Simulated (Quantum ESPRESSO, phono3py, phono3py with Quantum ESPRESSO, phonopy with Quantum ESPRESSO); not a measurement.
## MgO (Fm-3m): thermal conductivity from displaced supercells

Wanted: κ(T) of MgO with its sensitivity to mesh, solver and scattering.

Measurements to reproduce:
- thermal conductivity 60 W/m/K near room temperature (given in “Combining the AFLOW GIBBS and Elastic Libraries to efficiently and robustly screen thermo-mechanical properties of solids”, 2017, arXiv:1611.05714)
- thermal conductivity 60 W/m/K near room temperature (given in “Predicting the lattice thermal conductivity of solids by solving the Boltzmann transport equation: AFLOW - AAPL an automated, accurate and efficient framework”, 2017, arXiv:1611.05481)

Calculated with Quantum ESPRESSO 7.5 and phono3py 4.10.0; DFT LDA, scalar-relativistic, plane waves, GBRV ultrasoft pseudopotentials, in the first sound run; inputs show where later runs differ.

Report form: the programs' logs are mostly left out.

The database entry behind the starting cell differs from later determinations by our own check (about 0.1 % long), so it need not match the best structure at ambient conditions.

## (1) Set-up

It takes space group Fm-3m (No. 225, cubic). Conventional cell: a = 4.217 Å, b = 4.217 Å, c = 4.217 Å, α = 90.00°, β = 90.00°, γ = 90.00°. Nearest to Mg lie 6 O at 2.11 Å. Nearest to O lie 6 Mg at 2.11 Å. Farther neighbours and most contacts between anions are not listed.

## (2) Probe on a coarse mesh

A cheap single point shows whether the cell is a metal or an insulator and how far it is from rest; that sets the k-mesh and the occupations of what follows.

File probe.in:

```
&CONTROL
  calculation = 'scf'
  prefix      = 'x'
  outdir      = './tmp'
  pseudo_dir  = './pseudo'
  tprnfor     = .true.
  tstress     = .true.
  verbosity   = 'high'
/
&SYSTEM
  ibrav       = 0
  nat         = 2
  ntyp        = 2
  ecutwfc     = 45.0
  ecutrho     = 270.0
  occupations = 'smearing'
  smearing    = 'gaussian'
  degauss     = 0.01
/
&ELECTRONS
  conv_thr         = 1.0d-07
  mixing_beta      = 0.7
  electron_maxstep = 100
/
ATOMIC_SPECIES
 Mg     24.3050  Mg.upf
 O      15.9990  O.upf
CELL_PARAMETERS angstrom
     0.000000000    2.108500000    2.108500000
     2.108500000    0.000000000    2.108500000
     2.108500000    2.108500000    0.000000000
ATOMIC_POSITIONS crystal
 Mg     0.000000000   0.000000000   0.000000000
 O      0.500000000   0.500000000   0.500000000
K_POINTS automatic
 8 8 8 0 0 0
```

Run with:

```console
$ OMP_NUM_THREADS=1 mpirun -n 8 pw.x -nk 8 -in probe.in > probe.out
```

It took 2.1 s on 8 MPI ranks of Arm Neoverse N1, shared host; 16 s of CPU time.

Numbers from this step:

- volume per atom: 9.374 Å³
- pressure: -6.254 GPa
- gap on the k-mesh: 4.646 eV

The start is under -6.3 GPa at this level and looks like an insulator or semiconductor on this mesh.

## (3) Finding the static equilibrium

Phonons are second derivatives about a minimum, so cell and atoms are relaxed first, inside the symmetry of the start.

File relax.in:

```
&CONTROL
  calculation   = 'vc-relax'
  prefix        = 'x'
  outdir        = './tmp'
  pseudo_dir    = './pseudo'
  tprnfor       = .true.
  tstress       = .true.
  forc_conv_thr = 2.0d-05
  etot_conv_thr = 1.0d-07
  nstep         = 40
/
&SYSTEM
  ibrav       = 0
  nat         = 2
  ntyp        = 2
  ecutwfc     = 45.0
  ecutrho     = 270.0
  occupations = 'fixed'
  nbnd        = 10
/
&ELECTRONS
  conv_thr         = 1.0d-11
  mixing_beta      = 0.7
  electron_maxstep = 100
/
&IONS
/
&CELL
  press_conv_thr = 0.1
/
ATOMIC_SPECIES
 Mg     24.3050  Mg.upf
 O      15.9990  O.upf
CELL_PARAMETERS angstrom
     0.000000000    2.108500000    2.108500000
     2.108500000    0.000000000    2.108500000
     2.108500000    2.108500000    0.000000000
ATOMIC_POSITIONS crystal
 Mg     0.000000000   0.000000000   0.000000000
 O      0.500000000   0.500000000   0.500000000
K_POINTS automatic
 10 10 10 0 0 0
```

Run with:

```console
$ OMP_NUM_THREADS=1 mpirun -n 8 pw.x -nk 8 -in relax.in > relax.out
```

Run time: 7.8 s. Hardware: 8 MPI ranks; 62 s of CPU time.

The steps of the relaxation:

```csv
step,energy less that of the first step (eV),largest force (eV/Å),volume (Å³)
1,0.0000,0.0000,18.75
2,-0.0142,0.0000,18.15
3,-0.0147,0.0000,18.01
4,-0.0147,0.0000,18.02
5,-0.0147,0.0000,18.02
6,-0.0136,0.0000,18.02
```

```
conventional cell, symmetrised  before  after  change
                         a (Å)   4.217  4.162  -1.3 %
                         b (Å)   4.217  4.162  -1.3 %
                         c (Å)   4.217  4.162  -1.3 %
              volume (Å³/atom)    9.37   9.01  -3.9 %
```

Final coordinates:

```cif
data_structure
_symmetry_space_group_name_H-M 'P 1'
_symmetry_Int_Tables_number 1
_cell_length_a 2.9426
_cell_length_b 2.9426
_cell_length_c 2.9426
_cell_angle_alpha 60.000
_cell_angle_beta 60.000
_cell_angle_gamma 60.000
_cell_volume 18.02
loop_
_atom_site_label
_atom_site_type_symbol
_atom_site_fract_x
_atom_site_fract_y
_atom_site_fract_z
_atom_site_occupancy
Mg1 Mg 0.00000 0.00000 0.00000 1
O2 O 0.50000 0.50000 0.50000 1
```

This step gave:

```
volume per atom   : 9.009 Å³
pressure          : 0.05800 GPa
gap on the k-mesh : 5.040 eV
```

After the last step pw.x solved the final cell once more on a basis chosen for it, which moves the energy without moving the atoms.

## (4) Self-consistent run

A tight ground state at this cell gives the energy of this member; its pressure is the stress at this cutoff, which can carry an offset from the finite basis.

File scf.in:

```
&CONTROL
  calculation = 'scf'
  prefix      = 'x'
  outdir      = './tmp'
  pseudo_dir  = './pseudo'
  tprnfor     = .true.
  tstress     = .true.
/
&SYSTEM
  ibrav       = 0
  nat         = 2
  ntyp        = 2
  ecutwfc     = 45.0
  ecutrho     = 270.0
  occupations = 'fixed'
  nbnd        = 10
/
&ELECTRONS
  conv_thr         = 1.0d-12
  mixing_beta      = 0.7
  electron_maxstep = 100
/
ATOMIC_SPECIES
 Mg     24.3050  Mg.upf
 O      15.9990  O.upf
CELL_PARAMETERS angstrom
     0.000000000    2.081000000    2.081000000
     2.081000000    0.000000000    2.081000000
     2.081000000    2.081000000    0.000000000
ATOMIC_POSITIONS crystal
 Mg     0.000000000   0.000000000   0.000000000
 O      0.500000000   0.500000000   0.500000000
K_POINTS automatic
 12 12 12 0 0 0
```

Run with:

```console
$ OMP_NUM_THREADS=1 mpirun -n 8 pw.x -nk 8 -in scf.in > scf.out
```

Run time: 3.1 s. Hardware: 8 MPI ranks; 24 s of CPU time.

Numbers from this step:

```
volume per atom   : 9.012 Å³
pressure          : -0.005 GPa
gap on the k-mesh : 5.037 eV
```

On a basis chosen for the relaxed cell the pressure is -0.005 GPa, small enough for phonons.

## (5) Zone-centre response

In a polar crystal the Born charges and ε∞ give the long-range dipole term that a finite supercell misses. They are those of this k-mesh and were not tested on a denser one; where the gap is small they converge slowly, and the LO modes with them.

File ph.in:

```
phonons
&INPUTPH
  prefix = 'x'
  outdir = './tmp'
  fildyn = 'x.dyn'
  tr2_ph = 1.0d-18
  epsil  = .true.
/
0.000000000 0.000000000 0.000000000
```

scf.in is that of step 4.

Run with:

```console
$ OMP_NUM_THREADS=1 mpirun -n 8 ph.x -nk 8 -in ph.in > ph.out
```

Run time: 44 s. Hardware: 8 MPI ranks.

Numbers from this step:

| Item | Value |
| --- | --- |
| Γ frequencies | -7.19, -7.19, -7.19, 409.3, 409.3, 409.3 cm⁻¹ (negative: imaginary) |
| Γ symmetry | T_1u G_15 G_4- I, T_1u G_15 G_4- I, T_1u G_15 G_4- I, T_1u G_15 G_4- I, T_1u G_15 G_4- I, T_1u G_15 G_4- I |

ε∞:

```
3.19 0.00 0.00
0.00 3.19 0.00
0.00 0.00 3.19
```

Born charge (rows field, columns displacement), before the sum rule (e), principal values of the symmetric part by kind of site:

```csv
atom,atoms with these values,low,middle,high,mean
Mg1,1,1.97,1.97,1.97,1.97
O2,1,-1.97,-1.97,-1.97,-1.97
```

In full for Mg1:

```
1.97 0.00 0.00
0.00 1.97 0.00
0.00 0.00 1.97
```

The Born charges sum to zero within 0.0015 e; the rest is removed before use. Acoustic frequencies in this log differ from zero by the error of the sum rule, which ph.x does not impose.

## (6) Forces on a displaced cell, displacement 0.02 Å, order of constants 2

One atom (for the harmonic constants) or a pair of atoms (for the cubic ones) is moved by a few hundredths of an ångström; the forces on all atoms give a column of force constants. The threshold is tight because the forces are small.

System of this step: MgO. The cell holds 54 atoms: 27 Mg and 27 O. Its edges and angles: a = 8.829 Å, b = 8.829 Å, c = 8.829 Å, α = 60.0°, β = 60.0°, γ = 60.0°. It derives from MgO, repeated 3×3×3.

File disp-00001.in:

```
&CONTROL
  calculation = 'scf'
  prefix      = 'x'
  outdir      = './tmp'
  pseudo_dir  = './pseudo'
  tprnfor     = .true.
  disk_io     = 'none'
/
&SYSTEM
  ibrav       = 0
  nat         = 54
  ntyp        = 2
  ecutwfc     = 45.0
  ecutrho     = 270.0
  occupations = 'fixed'
  nbnd        = 218
/
&ELECTRONS
  conv_thr         = 1.0d-11
  mixing_beta      = 0.7
  electron_maxstep = 100
/
ATOMIC_SPECIES
 Mg     24.3050  Mg.upf
 O      15.9990  O.upf
CELL_PARAMETERS angstrom
     0.000000000    6.243000000    6.243000000
     6.243000000    0.000000000    6.243000000
     6.243000000    6.243000000    0.000000000
ATOMIC_POSITIONS crystal
 Mg     0.002265279   0.000000000   0.000000000
 Mg     0.333333333   0.000000000   0.000000000
 Mg     0.666666667   0.000000000   0.000000000
 Mg     0.000000000   0.333333333   0.000000000
 Mg     0.333333333   0.333333333   0.000000000
 Mg     0.666666667   0.333333333   0.000000000
 Mg     0.000000000   0.666666667   0.000000000
 Mg     0.333333333   0.666666667   0.000000000
[... 42 atom lines left out ...]
 O      0.833333333   0.500000000   0.833333333
 O      0.166666667   0.833333333   0.833333333
 O      0.500000000   0.833333333   0.833333333
 O      0.833333333   0.833333333   0.833333333
K_POINTS automatic
 3 3 3 0 0 0
```

Run with:

```console
$ OMP_NUM_THREADS=1 mpirun -n 4 pw.x -nk 4 -in disp-00001.in > disp-00001.out
```

Wall time 17 min (4 MPI ranks).

Numbers from this step:

```yaml
gap_on_the_k_mesh: 5.036 eV
```

At this level the gap is 5.04 eV on the k-mesh of the self-consistent run, which can miss the band edges.

## (7) Harmonic constants from the forces

This step: DFT LDA, scalar-relativistic, plane waves, GBRV ultrasoft pseudopotentials (phonopy with Quantum ESPRESSO 4.10.0 / 7.5).

Wall time 17 min (8 threads); 2.3 h of CPU time.

This step gave:

```yaml
point_group: m-3m
highest_frequency: 716 cm⁻¹
debye_temperature_from_the_second_moment: 780 K
lowest_frequency_on_the_path: 0 cm⁻¹
zero_point_energy: 0.1501 eV/cell
gamma_frequencies: 0, 0, 0, 409.5, 409.5, 409.5 cm⁻¹ (negative: imaginary)
```

Phonopy, LO-TO term from ph.x's tensors. Phonon branches along the path, in cm⁻¹:

| point | branch 1 | branch 2 | branch 3 | branch 4 | branch 5 | branch 6 |
| --- | --- | --- | --- | --- | --- | --- |
| Γ | 0 | 0 | 0 | 410 | 410 | 716 |
| halfway | 214 | 214 | 341 | 434 | 434 | 621 |
| X | 290 | 290 | 416 | 462 | 462 | 568 |
| halfway | 293 | 321 | 412 | 453 | 473 | 559 |
| U | 298 | 389 | 401 | 429 | 498 | 533 |
| jump to K | 298 | 389 | 401 | 429 | 498 | 533 |
| halfway | 220 | 253 | 363 | 376 | 443 | 643 |
| Γ | 0 | 0 | 0 | 410 | 410 | 716 |
| halfway | 184 | 184 | 329 | 397 | 397 | 680 |
| L | 289 | 289 | 375 | 375 | 550 | 580 |
| halfway | 302 | 334 | 402 | 450 | 484 | 554 |
| W | 352 | 378 | 378 | 445 | 510 | 510 |
| halfway | 320 | 323 | 408 | 455 | 475 | 550 |
| X | 290 | 290 | 416 | 462 | 462 | 568 |

The modes has structure finer than the step of the table below, so its rows give means over 20 cm⁻¹, whole bins alone (the curve runs from -10 to 746 cm⁻¹). Peaks (cm⁻¹: height): Mg 294.3: 0.0239, 413.2: 0.0163, 441.8: 0.0121; O 408.5: 0.0187, 441.8: 0.0187, 560.6: 0.0110.

Phonopy on the run's constants, 21x21x21 mesh, Gaussian sigma 5.4 cm⁻¹. Table of modes by wavenumber; means over each step; values in 1/cm⁻¹/cell:

```csv
wavenumber (cm⁻¹),Mg,O
0,7.1e-6,7.1e-6
20,6.8e-6,5.3e-6
40,8.0e-5,5.2e-5
60,1.8e-4,1.2e-4
80,2.6e-4,1.6e-4
100,5.1e-4,3.2e-4
120,7.1e-4,4.3e-4
140,9.5e-4,5.4e-4
160,0.00144,7.9e-4
180,0.00175,8.8e-4
200,0.00256,0.00118
220,0.00350,0.00145
240,0.00461,0.00156
260,0.00755,0.00202
280,0.0150,0.00231
300,0.0210,0.00220
320,0.0119,0.00131
340,0.00874,0.00111
360,0.00691,0.00170
380,0.00612,0.0128
400,0.00998,0.0173
420,0.0125,0.0167
440,0.0106,0.0174
460,0.00652,0.0128
480,0.00375,0.00890
500,0.00199,0.00467
520,0.00117,0.00362
540,6.9e-4,0.00814
560,7.6e-4,0.0103
580,0.00132,0.00629
600,0.00151,0.00383
620,0.00146,0.00283
640,0.00132,0.00224
660,0.00112,0.00176
680,8.7e-4,0.00132
700,5.3e-4,7.9e-4
720,9.1e-5,1.4e-4
```

Harmonic. Thermo, by row:

```csv
T (K),F_vib (meV/atom),S (J/mol-atom/K),C_V (J/mol-atom/K)
0,75.06,0,0
50,75.05,0.125,0.429
100,74.75,1.272,3.851
150,73.48,3.794,8.917
200,70.71,6.969,13.15
250,66.24,10.25,16.18
300,60.11,13.4,18.28
350,52.4,16.33,19.76
400,43.22,19.05,20.81
450,32.69,21.54,21.59
500,20.92,23.85,22.17
550,8.01,25.98,22.61
600,-5.98,27.97,22.96
650,-20.96,29.82,23.24
700,-36.86,31.55,23.46
750,-53.64,33.17,23.65
800,-71.23,34.7,23.8
850,-89.59,36.15,23.92
900,-108.7,37.52,24.03
950,-128.5,38.82,24.12
1000,-148.9,40.06,24.2
```

No LO-TO term. The modes at Γ (shares of kinetic energy by element, %):

| mode | frequency (cm⁻¹) | symmetry | Mg % | O % |
| --- | --- | --- | --- | --- |
| 1 | 0.0 | T1u | 60 | 40 |
| 2 | 0.0 | T1u | 60 | 40 |
| 3 | 0.0 | T1u | 60 | 40 |
| 4 | 409.5 | T1u | 40 | 60 |
| 5 | 409.5 | T1u | 40 | 60 |
| 6 | 409.5 | T1u | 40 | 60 |

Displacements in mode 4 (409.5 cm⁻¹), the largest set to 1:
```
Mg1  0.00 -0.11 -0.66
O2   0.00  0.16  1.00
```

No mode is imaginary beyond numerical noise along the path.

The time given is that of the 2 pw.x runs on displaced cells behind this step.

## (8) A displaced supercell, displacement 0.03 Å, order of constants 3

This step: DFT LDA, scalar-relativistic, plane waves, GBRV ultrasoft pseudopotentials (Quantum ESPRESSO 7.5).

disp-00002.in, as its differences from disp-00001.in of step 6:

```diff
@@ -30,3 +30,3 @@
 ATOMIC_POSITIONS crystal
- Mg     0.002265279   0.000000000   0.000000000
+ Mg     0.000000000   0.000000000   0.000000000
  Mg     0.333333333   0.000000000   0.000000000
@@ -57,3 +57,3 @@
  Mg     0.666666667   0.666666667   0.666666667
- O      0.166666667   0.166666667   0.166666667
+ O      0.170064585   0.166666667   0.166666667
  O      0.500000000   0.166666667   0.166666667
```

Run with:

```console
$ OMP_NUM_THREADS=1 mpirun -n 4 pw.x -nk 4 -in disp-00002.in > disp-00002.out
```

It took 17 min on 4 MPI ranks.

## (9) A displaced supercell, displacement 0.03 Å, order of constants 3 (run 2)

Changes to disp-00001.in since step 6:

```diff
@@ -30,3 +30,3 @@
 ATOMIC_POSITIONS crystal
- Mg     0.002265279   0.000000000   0.000000000
+ Mg     0.003397918   0.000000000   0.000000000
  Mg     0.333333333   0.000000000   0.000000000
```

Run with:

```console
$ OMP_NUM_THREADS=1 mpirun -n 4 pw.x -nk 4 -in disp-00001.in > disp-00001.out
```

Elapsed: 17 min, on 4 MPI ranks; 68 min of CPU time.

## (10) Third-order constants from the forces

This step: DFT LDA, scalar-relativistic, plane waves, GBRV ultrasoft pseudopotentials (phono3py with Quantum ESPRESSO 4.10.0 / 7.5).

The job ended after 19 h (8 threads).

This step gave:

```yaml
displaced_cells_third_order: 98
dipole_term: dipole
```

Distinct triplets, nearest first. Third order norms, by row:

```csv
sites,side 1 (Å),side 2 (Å),side 3 (Å),norm of the 27 components (eV/Å³)
Mg-O-O,0,2.08,2.08,23.22
Mg-Mg-O,0,2.08,2.08,23.18
Mg-O-Mg,2.08,2.08,2.94,0.629
Mg-O-O,2.08,2.08,2.94,0.349
Mg-Mg-Mg,0,2.94,2.94,4.115
O-O-O,0,2.94,2.94,2.988
O-O-O,2.94,2.94,2.94,0.278
Mg-Mg-Mg,2.94,2.94,2.94,0.113
Mg-O-O,2.08,2.94,3.6,0.259
Mg-Mg-O,2.08,2.94,3.6,0.126
Mg-O-O,0,3.6,3.6,0.942
Mg-Mg-O,0,3.6,3.6,0.718
Mg-O-O,2.94,3.6,3.6,0.1
```

The time given is that of the 98 pw.x runs on displaced cells behind this step.

## (11) Relaxation-time solution, third order supercell 3×3×3, pair cutoff 3.754 Å

The base run: each mode relaxes on its own with natural isotopes, and rates are split into normal and umklapp parts.

This step: DFT LDA, scalar-relativistic, plane waves, GBRV ultrasoft pseudopotentials; phono3py on Quantum ESPRESSO's forces (phono3py 4.10.0).

System of this step: MgO. The structure is cubic, space group Fm-3m (No. 225). Conventional cell: a = 4.162 Å, b = 4.162 Å, c = 4.162 Å, α = 90.00°, β = 90.00°, γ = 90.00°. Mg has 6 O at 2.08 Å nearest. Nearest to O lie 6 Mg at 2.08 Å. Farther neighbours and most contacts between anions are not listed.

File phono3py.yaml:

```yaml
phono3py:
  version: "4.10.0"
  frequency_unit_conversion_factor: 15.633302
  symmetry_tolerance: 1.00000e-05

physical_unit:
  atomic_mass: "AMU"
  length: "angstrom"
  force: "eV/angstrom"

space_group:
  type: "Fm-3m"
  number: 225
  Hall_symbol: "-F 4 2 3"

primitive_matrix:
- [  1.000000000000000,  0.000000000000000,  0.000000000000000 ]
- [  0.000000000000000,  1.000000000000000,  0.000000000000000 ]
- [  0.000000000000000,  0.000000000000000,  1.000000000000000 ]

supercell_matrix:
- [   3,   0,   0 ]
- [   0,   3,   0 ]
- [   0,   0,   3 ]

# [primitive_cell block left out]
unit_cell:
  lattice:
  - [     0.000000000000000,     2.081000000000000,     2.081000000000000 ] # a
  - [     2.081000000000000,     0.000000000000000,     2.081000000000000 ] # b
  - [     2.081000000000000,     2.081000000000000,     0.000000000000000 ] # c
  points:
  - symbol: Mg # 1
    coordinates: [  0.000000000000000,  0.000000000000000,  0.000000000000000 ]
    mass: 24.305000
    reduced_to: 1
  - symbol: O # 2
    coordinates: [  0.500000000000000,  0.500000000000000,  0.500000000000000 ]
    mass: 15.999400
    reduced_to: 2

# [supercell block left out]
phonon_supercell_matrix:
- [   3,   0,   0 ]
- [   0,   3,   0 ]
- [   0,   0,   3 ]

# [phonon_primitive_cell block left out]
# [phonon_supercell block left out]
nac:
  born_effective_charge:
  - # 1 (Mg)
    - [  1.971350000000000,  0.000000000000000,  0.000000000000000 ]
    - [  0.000000000000000,  1.971350000000000,  0.000000000000000 ]
    - [  0.000000000000000,  0.000000000000000,  1.971350000000000 ]
  - # 2 (O)
    - [ -1.971350000000000,  0.000000000000000,  0.000000000000000 ]
    - [  0.000000000000000, -1.971350000000000,  0.000000000000000 ]
    - [  0.000000000000000,  0.000000000000000, -1.971350000000000 ]
  dielectric_constant:
    - [  3.187400000000000,  0.000000000000000,  0.000000000000000 ]
    - [  0.000000000000000,  3.187400000000000,  0.000000000000000 ]
    - [  0.000000000000000,  0.000000000000000,  3.187400000000000 ]
  unit_conversion_factor: 14.399652
```

Run with:

```console
$ phono3py phono3py.yaml --mesh 25 25 25 --br --isotope --nu --ts 100 150 200 300 400 500 600 800
```

Wall time 3.3 min (8 threads).

Numbers from this step:

| Quantity | Value |
| --- | --- |
| κ at 300 K | 61.09 W/m/K |
| κ xx, yy, zz at 300 K | 61.09, 61.09, 61.09 W/m/K |
| normal share of three-phonon scattering at 300 K | 0.685 |

W/m/K. Kappa, by row:

```csv
T (K),xx,yy,zz,yz,xz,xy
100,272.8,272.8,272.8,0,0,0
150,130.3,130.3,130.3,0,0,0
200,91.21,91.21,91.21,0,0,0
300,61.09,61.09,61.09,0,0,0
400,46.97,46.97,46.97,0,0,0
500,38.34,38.34,38.34,0,0,0
600,32.44,32.44,32.44,0,0,0
800,24.85,24.85,24.85,0,0,0
```

The lattice thermal conductivity, xx by temperature:

| temperature (K) | lattice thermal conductivity, xx (W/m/K) |
| --- | --- |
| 100 | 273 |
| 150 | 130 |
| 200 | 91.2 |
| 300 | 61.1 |
| 400 | 47.0 |
| 500 | 38.3 |
| 600 | 32.4 |
| 800 | 24.9 |

The mean scattering rate at 300 K by frequency:

```csv
frequency (THz),normal (1/ps),umklapp (1/ps)
0.45,-,-
1.34,0.029,0.00451
2.24,0.0507,0.0146
3.13,0.103,0.0288
4.02,0.218,0.0679
4.92,0.257,0.0833
5.81,0.239,0.0799
6.71,0.188,0.0684
7.60,0.16,0.0811
8.49,0.131,0.0958
9.39,0.112,0.0919
10.28,0.11,0.0723
11.18,0.172,0.0701
12.07,0.215,0.0556
12.96,0.264,0.0447
13.86,0.254,0.0987
14.75,0.217,0.252
15.65,0.303,0.356
16.54,0.504,0.474
17.44,0.814,0.523
18.33,1.21,0.479
19.22,1.87,0.501
20.12,3.78,1.06
21.01,4.73,1.19
```

The base value at 300 K is 61.1 W/(m K).

The lattice thermal conductivity, xx is 61.1 W/m/K at 300 K, going as T^-0.9 above 200 K.

## (12) Without isotopes, third order supercell 3×3×3, pair cutoff 3.754 Å

Leaving out the isotope term shows how much the natural mass disorder scatters.

phono3py.yaml is that of step 11.

Run with:

```console
$ phono3py phono3py.yaml --mesh 25 25 25 --br --ts 100 150 200 300 400 500 600 800
```

It took 3 min on 8 threads.

This step gave:

```yaml
kappa_at_300_k: 72.85 W/m/K
kappa_xx_yy_zz_at_300_k: 72.85, 72.85, 72.85 W/m/K
```

W/m/K. Kappa, by row:

```csv
T (K),xx,yy,zz,yz,xz,xy
100,370.4,370.4,370.4,0,0,0
150,172.2,172.2,172.2,0,0,0
200,115.7,115.7,115.7,0,0,0
300,72.85,72.85,72.85,0,0,0
400,53.95,53.95,53.95,0,0,0
500,42.99,42.99,42.99,0,0,0
600,35.77,35.77,35.77,0,0,0
800,26.8,26.8,26.8,0,0,0
```

κ at 300 K goes from 61.1 in the base run to 72.8 W/(m K).

## (13) Another q-mesh, third order supercell 3×3×3, pair cutoff 3.754 Å

The q-mesh of the transport sums changes, with the same scattering terms.

phono3py.yaml is that of step 12.

Run with:

```console
$ phono3py phono3py.yaml --mesh 5 5 5 --br --isotope --ts 100 300 600
```

It took 1.3 s on 8 threads.

Numbers from this step:

```yaml
kappa_at_300_k: 69.89 W/m/K
kappa_xx_yy_zz_at_300_k: 69.89, 69.89, 69.89 W/m/K
```

W/m/K. Kappa, by row:

```csv
T (K),xx,yy,zz,yz,xz,xy
100,113.7,113.7,113.7,0,0,0
300,69.89,69.89,69.89,0,0,0
600,40.77,40.77,40.77,0,0,0
```

κ at 300 K goes from 61.1 in the base run to 69.9 W/(m K).

[end of part 1 of 2]

[Logs are printed without paths, hosts, clocks, repeated set-up lines and the standing remarks that a program may print on its own settings, such as how far it seeks lower states.]

[Hosts, paths, dates, database ids (printed as entryN), source tags and the programs' standing remarks are cut or masked in the printed files.]

[A step with changed settings may run another functional than the one named; its input shows which.]

[Of the runs on displaced cells, only some may be shown.]
